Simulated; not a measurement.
**NaNiO2: parallel and opposed starts**

A self-consistent run ends on one state, which hangs on the start. Several orders of NaNiO2 are therefore started and their energies compared.

Calculated with an electronic-structure code; r²SCAN with U = 2.4 eV on Ni d; plane-wave spin-polarised DFT, collinear, default PAW files, self-consistent single point.

## (1) Starting point

It takes space group P2_1/m (No. 11, monoclinic). The conventional cell has a = 2.856 Å, b = 10.654 Å, c = 3.049 Å, α = 90.00°, β = 117.78°, γ = 90.00°. Nearest to Na lie 6 O at 2.35 to 2.38 Å. Ni has 6 O at 1.92 to 2.21 Å nearest. O has 3 Ni at 1.92 to 2.21 Å and 3 Na at 2.35 to 2.38 Å nearest. Farther neighbours and most contacts between anions are not listed.

## (2) Order 1, typed as ferro ++

A self-consistent run from these starting moments shows which magnetic state they lead to.

All moments start parallel, the simplest order.

input.yaml reads:

```yaml
crystal:
  lattice:
    - [2.8555045208, 0.0, 0.0]
    - [0.0, 10.654253009, 0.0]
    - [-1.4211665971, 0.0, 2.6973681556]
  atoms:
    - { symbol: Na, position: [0.691851, 0.25, 0.3671995] }
    - { symbol: Na, position: [0.308149, 0.75, 0.6328005] }
    - { symbol: Ni, position: [0.0, 0.5, 0.0], spin: 2.0 }
    - { symbol: Ni, position: [0.0, 0.0, 0.0], spin: 2.0 }
    - { symbol: O, position: [0.362097, 0.4019715, 0.721958] }
    - { symbol: O, position: [0.637903, 0.5980285, 0.278042] }
    - { symbol: O, position: [0.637903, 0.9019715, 0.278042] }
    - { symbol: O, position: [0.362097, 0.0980285, 0.721958] }
magnetization:
  spin_polarized: true
kpoints:
  mp_grid: { grid: [10, 4, 10] }
hamiltonian:
  xc: r2scan
  hubbard:
    sites: [{ species: Ni, l: d, u_eff: 2.4 }]
    projectors: ortho-atomic
scf:
  occupations: { method: fermi_dirac, width: 0.1 }
checkpoint:
  write: ground.run
  compress: false
  write_wavefunctions: false
  write_every: 100000
```

The run is started by

```console
$ dft run input.yaml --threads 4 --pin off --max-ram 8192MiB --backend cpu --events-out ev --progress --plain --runs-dir out
```

Numbers of over 12 decimals in the logs are rounded to 6 here.

Log:

```text
Engine: dft, aarch64-unknown-linux-gnu
Pseudopotentials: kind: paw
Pseudopotential: Na, paw, valence charge 9, recommended cutoff 500 eV (meta_gga), Na.paw
Pseudopotential: Ni, paw, valence charge 18, recommended cutoff 500 eV (meta_gga), Ni.paw
Pseudopotential: O, paw, valence charge 6, recommended cutoff 500 eV (meta_gga), O.paw
Functional definition: r2SCAN
  parameter k0 = 0.174
  parameter k1 = 0.065
  parameter a1 = 4.9479
  exchange = r2scan_x(k0 = k0, k1 = k1, a1 = a1)
  correlation = r2scan_c
Crystal: 8 atoms, lattice volume = 82.063 Å³
Basis set: ecut = 500 eV, 2091 PW (Γ), exchange–correlation on 96×320×96 points (64 copies of the dense FFT grid, shifted against one another)
Bands: 50, of which v1, the nominal top of the filled ones, is band 39 counted from 1 (38 counted from 0)
Symmetry: 4 space group operations
Space group: P21/m (ITA 11), of the structure as read, at distance tolerance 4.3e-5 Å
Magnetic group: BNS 11.50 (UNI 57), of the structure as read, at distance tolerance 4.3e-5 Å
k-points: 156 of 400
Non-local potential: Na, projectors of the file, l = 0: 3, l = 1: 2, l = 2: 1
Non-local potential: Ni, projectors of the file, l = 0: 3, l = 1: 2, l = 2: 3, l = 3: 1
Non-local potential: O, projectors of the file, l = 0: 2, l = 1: 2, l = 2: 1
PAW form: soft (Blöchl's): semilocal exchange-correlation on the pseudo side does not see the compensation charge
PAW frozen core: Na, regenerated for the run's functional (the file was generated under x = pbe(κ = 0.804, μ = 0.219515), c = pbe(β = 0.066725))
PAW frozen core: Ni, regenerated for the run's functional (the file was generated under x = pbe(κ = 0.804, μ = 0.219515), c = pbe(β = 0.066725))
PAW frozen core: O, regenerated for the run's functional (the file was generated under x = pbe(κ = 0.804, μ = 0.219515), c = pbe(β = 0.066725))
PAW one-centre angular grid: Na, 302 points (default); XC on 339 of its mesh's 2595 points in the sphere
PAW one-centre angular grid: Ni, 590 points (default); XC on 160 Gauss nodes
PAW one-centre angular grid: O, 302 points (default); XC on 160 Gauss nodes
Initial density: superposition of atomic densities (chi_scale 0.1, normalization cell, long waves kept (reshape's long-wave potential 0.13 eV rms))
Starting moments: Σ|m| = 4 μB on 2 of 8 sites
Initial wavefunctions: pseudopotential atomic-orbital guess
Functional: x = r2scan, c = r2scan; τ floored in thin density (d = 2e-4 eV/Å³)
SCF iter   1: F=—  HF=-16943.767497 eV  |F-HF|=—  |Δ(HF+E_count)|=         —  Δρ=2.36e-1 (↑7.04e-2 ↓2.36e-1)  dr2=5.02e1  dr2_τ=1.58e-1  dr2_m=6.88e0  M=1.753 μB ∫|m|=1.806 μB  β_m=0.30  ethr=3.10e-3  ⟨swp⟩=5.6  Hψ=53657  notcnv=0  defer=201
preconditioner: auto → Kerker (q_TF=auto, 2.705 Å⁻¹)  [metal: Δε(μ)=0.009 eV  Ē_g=18.608 eV  σ=0.100 eV  W_gap=0.02  n_scr=30 (ndim 8)  ℏωp=31.2 eV  f_vac=0.000  D(μ)=4.07/eV (n_scr^D=44)]
spin=Collinear: Kerker preconditioning applied to the charge; magnetization (m = ρ↑ − ρ↓) channel mixes plain (no charge-response kernel on spin).
SCF iter   2: F=—  HF=-16939.002724 eV  |F-HF|=—  |Δ(HF+E_count)|=    4.76e0  Δρ=6.22e-2 (↑6.22e-2 ↓5.20e-2)  dr2=4.31e0  dr2_τ=2.03e-1  dr2_m=5.46e-1  M=2.671 μB ∫|m|=2.781 μB  β_m=0.30  ethr=3.10e-3  ⟨swp⟩=3.9  Hψ=36226  notcnv=0  defer=829  κ⁻¹=1.0e0(r=1)
SCF iter   3: F=—  HF=-16939.706603 eV  |F-HF|=—  |Δ(HF+E_count)|=   7.04e-1  Δρ=4.77e-2 (↑4.33e-2 ↓4.77e-2)  dr2=1.58e0  dr2_τ=3.30e-2  dr2_m=7.74e-1  M=2.056 μB ∫|m|=2.417 μB  β_m=0.30  ethr=3.10e-3  ⟨swp⟩=3.0  Hψ=29933  notcnv=0  defer=796  κ⁻¹=1.6e-3(r=2)
SCF iter   4: F=—  HF=-16940.508972 eV  |F-HF|=—  |Δ(HF+E_count)|=   8.02e-1  Δρ=2.49e-2 (↑2.17e-2 ↓2.49e-2)  dr2=2.83e-1  dr2_τ=5.87e-3  dr2_m=3.64e-1  M=2.004 μB ∫|m|=2.486 μB  β_m=1.00  ethr=2.02e-3  ⟨swp⟩=2.8  Hψ=30225  notcnv=0  defer=776  κ⁻¹=3.3e-4(r=3)
SCF iter   5: F=—  HF=-16940.709261 eV  |F-HF|=—  |Δ(HF+E_count)|=   2.00e-1  Δρ=1.49e-2 (↑9.81e-3 ↓1.49e-2)  dr2=6.17e-1  dr2_τ=2.08e-3  dr2_m=1.20e-2  M=2.001 μB ∫|m|=2.586 μB  β_m=1.00  ethr=3.62e-4  ⟨swp⟩=2.1  Hψ=29989  notcnv=0  defer=777  κ⁻¹=1.3e-4(r=4)
SCF iter   6: F=—  HF=-16940.814548 eV  |F-HF|=—  |Δ(HF+E_count)|=   1.05e-1  Δρ=7.40e-3 (↑7.40e-3 ↓6.39e-3)  dr2=1.06e-1  dr2_τ=2.25e-3  dr2_m=4.80e-4  M=2.000 μB ∫|m|=2.608 μB  β_m=1.00  ethr=3.62e-4  ⟨swp⟩=2.5  Hψ=24289  notcnv=0  defer=763  κ⁻¹=2.9e-5(r=5)
SCF iter   7: F=—  HF=-16940.961577 eV  |F-HF|=—  |Δ(HF+E_count)|=   1.47e-1  Δρ=9.92e-3 (↑8.68e-3 ↓9.92e-3)  dr2=1.82e-1  dr2_τ=6.78e-4  dr2_m=7.43e-4  M=2.000 μB ∫|m|=2.594 μB  β_m=1.20  ethr=1.36e-4  ⟨swp⟩=2.1  Hψ=25395  notcnv=0  defer=772
Mixer restart at iter 7: flushing history
spin-set hold released at iteration 7 (site moments contracting): the magnetisation degrees of freedom join the quasi-Newton model from the next iteration; the mixer history was flushed
SCF iter   8: F=—  HF=-16941.018244 eV  |F-HF|=—  |Δ(HF+E_count)|=   5.67e-2  Δρ=2.89e-3 (↑2.89e-3 ↓2.39e-3)  dr2=1.28e-2  dr2_τ=6.03e-4  dr2_m=9.97e-4  M=2.000 μB ∫|m|=2.601 μB  β_m=1.20  ethr=1.36e-4  ⟨swp⟩=2.1  Hψ=21962  notcnv=0  defer=770  κ⁻¹=1.0e0(r=1)
SCF iter   9: F=—  HF=-16941.052175 eV  |F-HF|=—  |Δ(HF+E_count)|=   3.39e-2  Δρ=1.82e-3 (↑1.77e-3 ↓1.82e-3)  dr2=8.76e-3  dr2_τ=9.21e-5  dr2_m=2.69e-5  M=2.000 μB ∫|m|=2.605 μB  β_m=1.20  ethr=1.64e-5  ⟨swp⟩=2.1  Hψ=21905  notcnv=0  defer=764  κ⁻¹=3.3e-2(r=2)
[...]
SCF 1 converged in 22 iterations: F = -16941.094513 eV  dr2 = 1.43e-8
  greatest PAW one-centre occupation: 1.002 electrons in one spin orbital (limit 2), on the Ni atom at site 3 (counted from 0), in its partial waves of l = 1
Symmetry: 1 space group operations
k-points: 204 of 400 (time reversal used)
[...]
preconditioner: auto → Kerker (q_TF=auto, 2.705 Å⁻¹)  [metal: Δε(μ)=0.009 eV  Ē_g=18.611 eV  σ=0.100 eV  W_gap=0.02  n_scr=30 (ndim 8)  ℏωp=31.2 eV  f_vac=0.000  D(μ)=4.04/eV (n_scr^D=44)]
spin=Collinear: Kerker preconditioning applied to the charge; magnetization (m = ρ↑ − ρ↓) channel mixes plain (no charge-response kernel on spin).
[...]
SCF iter  24: F=-16941.093027 eV  HF=-16941.092599 eV  |F-HF|=4.28e-4  |Δ(HF+E_count)|=   1.24e-3  Δρ=3.13e-4 (↑3.13e-4 ↓3.00e-4)  dr2=3.26e-5  dr2_τ=1.55e-6  dr2_m=4.16e-5  M=0.001 μB ∫|m|=2.580 μB  β_m=0.45  ethr=1.03e-7  ⟨swp⟩=2.3  Hψ=36161  notcnv=0  defer=959  κ⁻¹=1.6e-5(r=5)
SCF iter  25: F=-16941.093412 eV  HF=-16941.093365 eV  |F-HF|=4.73e-5  |Δ(HF+E_count)|=   7.66e-4  Δρ=1.68e-4 (↑1.28e-4 ↓1.68e-4)  dr2=3.31e-5  dr2_τ=1.88e-7  dr2_m=2.38e-6  M=-0.000 μB ∫|m|=2.603 μB  β_m=0.62  ethr=4.18e-8  ⟨swp⟩=2.9  Hψ=38055  notcnv=0  defer=959  κ⁻¹=6.2e-6(r=6)
SCF iter  26: F=-16941.093462 eV  HF=-16941.093460 eV  |F-HF|=2.18e-6  |Δ(HF+E_count)|=   9.53e-5  Δρ=7.96e-5 (↑5.25e-5 ↓7.96e-5)  dr2=1.30e-5  dr2_τ=4.61e-8  dr2_m=7.92e-7  M=-0.000 μB ∫|m|=2.611 μB  β_m=0.30  ethr=4.18e-8  ⟨swp⟩=2.0  Hψ=35317  notcnv=0  defer=959  κ⁻¹=4.6e-6(r=7)
SCF iter  27: F=-16941.093469 eV  HF=-16941.093471 eV  |F-HF|=1.61e-6  |Δ(HF+E_count)|=   1.04e-5  Δρ=3.72e-5 (↑3.72e-5 ↓3.38e-5)  dr2=4.20e-6  dr2_τ=1.53e-8  dr2_m=5.55e-7  M=-0.000 μB ∫|m|=2.612 μB  β_m=0.30  ethr=1.67e-8  ⟨swp⟩=2.0  Hψ=34961  notcnv=0  defer=959  κ⁻¹=4.6e-7(r=8)
SCF iter  28: F=-16941.093471 eV  HF=-16941.093472 eV  |F-HF|=1.38e-6  |Δ(HF+E_count)|=         —  Δρ=3.13e-5 (↑2.49e-5 ↓3.13e-5)  dr2=2.81e-6  dr2_τ=1.11e-8  dr2_m=3.98e-7  M=-0.000 μB ∫|m|=2.613 μB  ethr=5.39e-9  ⟨swp⟩=2.0  Hψ=30686  notcnv=0  defer=959
Mixer restart at iter 28: flushing history
SCF iter  29: F=-16941.094512 eV  HF=-16941.094511 eV  |F-HF|=1.07e-6  |Δ(HF+E_count)|=         —  Δρ=2.04e-5 (↑1.73e-5 ↓2.04e-5)  dr2=5.19e-7  dr2_τ=6.50e-9  dr2_m=1.67e-8  M=2.000 μB ∫|m|=2.621 μB  β_m=1.00  ethr=3.93e-9  ⟨swp⟩=4.5  Hψ=54549  notcnv=0  defer=819
SCF iter  30: F=-16941.094512 eV  HF=-16941.094511 eV  |F-HF|=6.50e-7  |Δ(HF+E_count)|=   6.37e-7  Δρ=1.59e-5 (↑1.41e-5 ↓1.59e-5)  dr2=3.94e-7  dr2_τ=3.14e-9  dr2_m=3.80e-9  M=2.000 μB ∫|m|=2.621 μB  β_m=1.00  ethr=6.66e-10  ⟨swp⟩=2.4  Hψ=31598  notcnv=0  defer=819  κ⁻¹=1.0e0(r=1)
SCF iter  31: F=-16941.094512 eV  HF=-16941.094512 eV  |F-HF|=2.02e-8  |Δ(HF+E_count)|=   9.72e-7  Δρ=8.97e-6 (↑7.91e-6 ↓8.97e-6)  dr2=2.11e-7  dr2_τ=7.44e-10  dr2_m=3.93e-9  M=2.000 μB ∫|m|=2.621 μB  β_m=1.00  ethr=5.05e-10  ⟨swp⟩=2.0  Hψ=35342  notcnv=0  defer=819  κ⁻¹=2.3e-2(r=2)
SCF iter  32: F=-16941.094513 eV  HF=-16941.094513 eV  |F-HF|=4.52e-8  |Δ(HF+E_count)|=   8.74e-8  Δρ=6.31e-6 (↑5.03e-6 ↓6.31e-6)  dr2=7.54e-8  dr2_τ=6.12e-10  dr2_m=1.11e-9  M=2.000 μB ∫|m|=2.621 μB  ethr=1.28e-10  ⟨swp⟩=1.5  Hψ=57068  notcnv=0
SCF 2 converged in 32 iterations: F = -16941.094513 eV  dr2 = 7.54e-8
an SCF from ferromagnetic starting moments (0.00, 0.00, 2.00, 2.00, 0.00, 0.00, 0.00, 0.00 Bohr magnetons, atom by atom) closed no lower than the state that the run had reached (+0.00 meV in free energy), which stands; the SCF set out from the atoms and, under a Hubbard term, can stand on another filling of the shells than the run's state, so that by this SCF it is not known whether that order lies lower
this state was not tested for a lower state beside it, because the mixer in use, unlike msr1, does not test its closes by its own steps (another_mixer; see scf.mixing.algorithm and scf.lower_state_search)
SCF converged after 22 iterations
Magnetization: 2.0001 μB (40.0000 up, 38.0000 down)
Absolute magnetization: 2.6390 μB (∫|ρ↑−ρ↓|, with the PAW one-centre terms)
Spin contamination: 0.1575 ħ² per cell (⟨S²⟩ above its minimum at these occupations)
Per-site moments (μB) at R_I (Å): [(0.00136817, 0.969561), (0.00136817, 0.969561), (1.022025, 0.792159), (1.022025, 0.792159), (-0.030476, 0.792159), (-0.030476, 0.792159), (-0.030476, 0.792159), (-0.030476, 0.792159)]
Free energy (F): -16941.094513 eV
Harris-Foulkes:  -16941.094513 eV  (|F-HF|=8.41e-8)
Internal energy: -16941.083093 eV  (E = F + TS)
E sigma→0 (E₀):  -16941.088803 eV
Entropy (-TS):   -0.011419 eV (-1.427 meV/atom)
Fermi energy:    8.664002 eV
--- Per-component energies (eV) ---
  E_band       = -1324.982627
  E_kinetic    = 1494.039646
  E_local      = -12723.388830  (includes V_loc(G=0)·N_el)
  E_nonlocal   = 1696.718069
  E_hartree    = 5141.352137
  E_xc         = -523.229575
  E_vxc        = -763.269943  (∫ρ·V_xc dr)
  E_hubbard    = 1.596041  (on-site DFT+U / exact-exchange correction)
  E_vhub       = -16.547071  (the Hubbard potential's part of the band-sum identity)
  E_paw        = -4451.357414  (= ΣΔE_a)
  E_vpaw       = -1348.300414  (= ΣTr[D̂ρ^β])
  E_aug_tail   = 0.005042  (compensation charges beyond the density's cutoff)
  E_vtau       = 53.060948  (kinetic-family band-sum trace: ∫τ·v_τ [+ j·A + Jᵃ·Aᵃ] dr)
  E_ewald      = -7576.037774
  E_core_change = -0.780435  (= ΣΔE_core)
  E_smearing   = -0.011419  (= −TS)
  E_closure    = -0.000000  (closes the sum)
  Σ components = -16941.094513   (vs F -16941.094513, Δ=0.00e0)
Occupation matrices written to <dir>
```

Elapsed: 6.3 min, on 4 threads of Arm Neoverse V1, shared host; peak memory 2.6 GiB.

The column dr2 measures how far the density is from self-consistency, as an energy; F and HF (Harris–Foulkes) agree once it is small.

Site moment by atom:

```
atom  site moment (μB)
 Na1              0.00
 Na2              0.00
 Ni3              1.02
 Ni4              1.02
  O5             -0.03
  O6             -0.03
  O7             -0.03
  O8             -0.03
```

The run ends ferromagnetic, with moments up to 1.02 μB.

[end of part 1 of 3]

[Logs and program files are shortened in this print: banners, set-up blocks, solver, clock and traceback lines can be left out without a mark of their own.]

[Logs are printed without paths, hosts, clocks, repeated set-up lines and the standing remarks that a program may print on its own settings, such as how far it seeks lower states.]

[Hosts, paths, dates, database ids (printed as entryN), source tags and the programs' standing remarks are cut or masked in the printed files.]

[Where a cell is said to come from a database of computed structures, the database is the Materials Project.]
